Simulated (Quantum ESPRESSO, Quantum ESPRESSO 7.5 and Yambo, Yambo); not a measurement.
# Mg2Ge (Fm-3m): Bethe-Salpeter spectra with Yambo

How far does the k mesh set the exciton binding of Mg2Ge (Fm-3m)?

Main program and level: Quantum ESPRESSO 7.5 and Yambo 5.3.0; PBE and many-body steps on it, plane waves.

The database entry behind the starting cell differs from later determinations by our own check (0.1 to 0.3 % short, probably kX units), so it need not match the best structure at ambient conditions.

## 1. Set-up

The structure is cubic, space group Fm-3m (No. 225). The conventional cell has a = 6.378 Å, b = 6.378 Å, c = 6.378 Å, α = 90.00°, β = 90.00°, γ = 90.00°. Mg has 4 Ge at 2.76 Å nearest. Nearest to Ge lie 8 Mg at 2.76 Å. Farther neighbours are not listed.

The cell and positions come from the Crystallography Open Database and are kept as given unless a step says otherwise.

## 2. Empty states on the mesh, 4×4×4 mesh, 116 bands

This step: Quantum ESPRESSO 7.5; DFT, PBE, plane waves, norm-conserving pseudopotentials.

The sums over transitions need many empty states on a uniform mesh; this step solves for them.

File pw.in:

```
&control
  calculation = 'nscf'
  prefix = 'x'
  outdir = 'o'
  pseudo_dir = 'pseudo'
/
&system
  ibrav = 0
  nat = 3
  ntyp = 2
  ecutwfc = 116.0
  nbnd = 116
  force_symmorphic = .true.
/
&electrons
  conv_thr = 1e-9
  electron_maxstep = 80
  diago_full_acc = .true.
  diago_thr_init = 5e-6
/
ATOMIC_SPECIES
  Mg 24.305 Mg.upf
  Ge 72.63 Ge.upf
CELL_PARAMETERS angstrom
  0.0000000000 3.1890000000 3.1890000000
  3.1890000000 0.0000000000 3.1890000000
  3.1890000000 3.1890000000 -0.0000000000
ATOMIC_POSITIONS crystal
  Mg 0.2500000000 0.2500000000 0.2500000000
  Mg 0.7500000000 0.7500000000 0.7500000000
  Ge 0.0000000000 0.0000000000 0.0000000000
K_POINTS automatic
  4 4 4 0 0 0
```

Launch:

```console
$ OMP_NUM_THREADS=1 mpirun -n 4 pw.x -nk 4 -in pw.in > pw.out
```

Output:

```text
Program PWSCF v.7.5 starts

     This program is part of the open-source Quantum ESPRESSO suite
     for quantum simulation of materials; please cite
         "P. Giannozzi et al., J. Phys.:Condens. Matter 21 395502 (2009);
         "P. Giannozzi et al., J. Phys.:Condens. Matter 29 465901 (2017);
         "P. Giannozzi et al., J. Chem. Phys. 152 154105 (2020);
     in publications or presentations arising from this work. More details at

     Atomic positions and unit cell read from directory:
     o/x.save/

     Message from routine setup:
[...]
51.2502  51.5717  51.5717  51.8001  51.9257  51.9257  52.5018  52.5018
     [... 3 further rows ...]
    68.0018  69.5906  70.2637  70.2637  70.3200  70.3200  72.7050  72.9475
    72.9762  72.9762  73.6606  73.6606

          k = 0.3536 0.0000 0.0000 (  9229 PWs)   bands (ev):

     [... further k-points ...]

     highest occupied, lowest unoccupied level (ev):     7.5212    7.6559

     XML data file, pseudopotentials, collected wavefunctions

=------------------------------------------------------------------------------=
   JOB DONE.
=------------------------------------------------------------------------------=
```

Elapsed: 16 s, on 4 MPI ranks of Arm Neoverse V1, shared host; peak memory 0.62 GiB; 65 s of CPU time.

Numbers from this step:

- gap: 0.1347 eV
- k of the valence top: 0, 0, 0
- k of the conduction bottom: 0, -0.5, -0.5
- least direct gap: 1.045 eV
- k points computed: 8
- lowest point of the top converged band, above the valence top: 63.8229 eV

On this mesh the gap is 0.135 eV.

The density comes from a self-consistent run that is not shown.

## 3. Conversion and set-up

This step: Yambo 5.3.0; conversion and set-up on PBE, plane waves, norm-conserving pseudopotentials.

The states are converted to the many-body program's format and the q mesh is built.

Launch:

```console
$ (cd o/x.save; p2y > p2y.log; mv SAVE ../..); yambo > setup.log
```

Output:

```text
 Yambo, version 5.3.0

 [02] CORE Variables Setup
 =========================

  [02.01] Unit cells
  ==================

  Cell kind             :  FCC
  Atoms in the cell     :  Mg  Ge
  number of Mg atoms    :  2
  number of Ge atoms    :  1

  List of atomic masses
  Mass of Mg    :  24.30500
  Mass of Ge    :  72.63000

  List of atomic coordinates    : [cc]
  Mg1       :  3.013168  3.013168  3.013168  order 1
  Mg2       :  9.039505  9.039505  9.039505  order 2
  Ge1       :  0.000000  0.000000  0.000000  order 3

[...]
==========================================

 IBZ Q-points                                      :   8
 BZ  Q-points                                      :   64

 K/Q-points units:
 rlu = crystal or reduced units; cc = cartesian coordinates; iku = interal k-units

 Q [1]          [rlu]:  0.000000  0.000000  0.000000
 Q [2]          [rlu]: -0.35706E-16 -0.79505E-17  0.25000
 Q [3]          [rlu]:  0.15901E-16  0.15901E-16 -0.50000
[...]
Q [7]          [rlu]:  0.20865E-16 -0.50000     -0.50000
 Q [8]          [rlu]:  0.250000 -0.500000 -0.250000

  [03.01] X indexes
  =================

   [03.01.01] Sigma indexes
   ========================

 [06] Game Over & Game summary
```

## 4. Screening and self-energy, 4×4×4 mesh, 116 bands, screening to 149.7 eV

G0W0 replaces the xc potential by the self-energy, built once from these orbitals. Only a window of levels is corrected, while the sums run over the empty bands that the input names.

This step: G0W0 on PBE, plane waves, norm-conserving pseudopotentials.

File gw1.in:

```
HF_and_locXC
gw0
dyson
ppa
em1d
rim_cut
RandQpts= 1000000
RandGvec= 1 RL
EXXRLvcs= 116 Ry
VXCRLvcs= 464 Ry
Chimod= "HARTREE"
% BndsRnXp
 1 | 116 |
%
NGsBlkXp= 11 Ry
% LongDrXp
 1 | 1 | 1 |
%
% GbndRnge
 1 | 116 |
%
DysSolver= "n"
ExtendOut
PPAPntXp= 27.21138 eV
% QPkrange
 1 | 1 | 20 | 23 |
 7 | 7 | 20 | 23 |
%
```

Launch:

```console
$ OMP_NUM_THREADS=1 mpirun -n 4 yambo -F gw1.in -J gw1 -C gw1 > gw1.log
```

Output:

```text
 Yambo, version 5.3.0

 [02] CORE Variables Setup
 =========================

  [... cell, symmetries and grids as in the set-up ...]

  [02.05] Energies & Occupations
  ==============================

  [X] === General ===
  [X] Electronic Temperature                        :  0.000000  0.000000 [eV K]
  [X] Bosonic    Temperature                        :  0.000000  0.000000 [eV K]
  [X] Finite Temperature mode                       : no
  [X] El. density                                   :  0.64752E+24 [cm-3]
[...]
QP @ state[ 1 ] b range                          :  20  23
   QP @ state[ 2 ] K range                          :   7   7
   QP @ state[ 2 ] b range                          :  20  23
   GF energies kind                                 : Perdew, Burke & Ernzerhof(X)+Perdew, Burke & Ernzerhof(C)
   GF WF`s kind                                     : Perdew, Burke & Ernzerhof(X)+Perdew, Burke & Ernzerhof(C)
   Xs energies kind                                 : Perdew, Burke & Ernzerhof(X)+Perdew, Burke & Ernzerhof(C)
   Xs WF`s kind                                     : Perdew, Burke & Ernzerhof(X)+Perdew, Burke & Ernzerhof(C)

 [11] Game Over & Game summary
```

Numbers from this step:

| Property | Result |
| --- | --- |
| G0W0 gap on the points computed | 0.4303 eV |
| starting gap on the mesh | 0.1347 eV |
| k of the valence top | 0, 0, 0 |
| k of the conduction bottom | 0, -0.5, -0.5 |
| least direct G0W0 gap on the computed points | 1.615 eV |

The gap on the mesh goes from 0.13 eV to 0.43 eV, a correction of +0.30 eV.

The gap opens by 0.296 eV; the next steps shift the empty bands rigidly by 0.570 eV, the correction at the start's least direct gap.

## 5. Empty states on the mesh, 4×4×4 mesh, 36 bands

This step: Quantum ESPRESSO 7.5; DFT, PBE, plane waves, norm-conserving pseudopotentials.

pw.in: that of step 2 with these lines changed.

```diff
@@ -11,3 +11,3 @@
   ecutwfc = 116.0
-  nbnd = 116
+  nbnd = 36
   force_symmorphic = .true.
```

Launch:

```console
$ OMP_NUM_THREADS=1 mpirun -n 4 pw.x -nk 4 -in pw.in > pw.out
```

Output:

```text
[banner, memory and clock lines left out]
Program PWSCF v.7.5 starts

     Atomic positions and unit cell read from directory:
     o/x.save/

     Message from routine setup:
     using ibrav=0 with symmetry is DISCOURAGED, use correct ibrav instead

     G-vector sticks info

     bravais-lattice index     =            0
     lattice parameter (alat)  =       8.5225  a.u.
     unit-cell volume          =     437.7137 (a.u.)^3
     number of atoms/cell      =            3
     number of atomic types    =            2
     number of electrons       =        42.00
[...]
21.0152  21.0152  21.8045  27.1337

          k =-0.3536-0.3536 0.3536 (  9264 PWs)   bands (ev):

  -155.2769-102.4054-102.4054-102.4054 -68.6285 -68.6285 -35.4012 -35.4009
[...]
-16.1152  -1.0011   2.6530   6.7816   6.7816   8.5264  10.2746  10.2746
    12.3576  15.5922  15.5922  15.8830  16.3783  16.3783  17.5731  21.3327
    23.3419  23.3419  23.4272  23.4272

          k = 0.3536 0.0000 0.0000 (  9229 PWs)   bands (ev):

     [... further k-points ...]

     highest occupied, lowest unoccupied level (ev):     7.5212    7.6559

     XML data file, pseudopotentials, collected wavefunctions
```

Elapsed: 3.6 s, on 4 MPI ranks; peak memory 0.37 GiB.

This step gave:

* gap: 0.1347 eV
* k of the valence top: 0, 0, 0
* k of the conduction bottom: 0, -0.5, -0.5
* least direct gap: 1.045 eV
* k points computed: 8
* lowest point of the top converged band, above the valence top: 14.05 eV

On this mesh the gap is 0.135 eV.

## 6. Conversion and set-up

This step: Yambo 5.3.0; conversion and set-up on PBE, plane waves, norm-conserving pseudopotentials.

Launch:

```console
$ (cd o/x.save; p2y > p2y.log; mv SAVE ../..); yambo > setup.log
```

Output:

```text
 Yambo, version 5.3.0

 [02] CORE Variables Setup
 =========================

  [02.01] Unit cells
  ==================

  Cell kind             :  FCC
  Atoms in the cell     :  Mg  Ge
  number of Mg atoms    :  2
  number of Ge atoms    :  1

  List of atomic masses
  Mass of Mg    :  24.30500
  Mass of Ge    :  72.63000

  List of atomic coordinates    : [cc]
  Mg1       :  3.013168  3.013168  3.013168  order 1
  Mg2       :  9.039505  9.039505  9.039505  order 2
  Ge1       :  0.000000  0.000000  0.000000  order 3

[...]
==========================================

 IBZ Q-points                                      :   8
 BZ  Q-points                                      :   64

 K/Q-points units:
 rlu = crystal or reduced units; cc = cartesian coordinates; iku = interal k-units

 Q [1]          [rlu]:  0.000000  0.000000  0.000000
 Q [2]          [rlu]: -0.35706E-16 -0.79505E-17  0.25000
 Q [3]          [rlu]:  0.15901E-16  0.15901E-16 -0.50000
[...]
Q [7]          [rlu]:  0.20865E-16 -0.50000     -0.50000
 Q [8]          [rlu]:  0.250000 -0.500000 -0.250000

  [03.01] X indexes
  =================

   [03.01.01] Sigma indexes
   ========================

 [06] Game Over & Game summary
```

(Continued in part 2 of 4.)

[Paths, hosts, dates, memory and timing lines, banners, echoed tables and standing remarks are left out of the program output.]

[Logs are printed without paths, hosts, clocks, repeated set-up lines and the standing remarks that a program may print on its own settings, such as how far it seeks lower states.]

[Runs of the session that timed out or met a known fault of the program may be left out.]

[Hosts, paths, dates, database ids (printed as entryN), source tags and the programs' standing remarks are cut or masked in the printed files.]
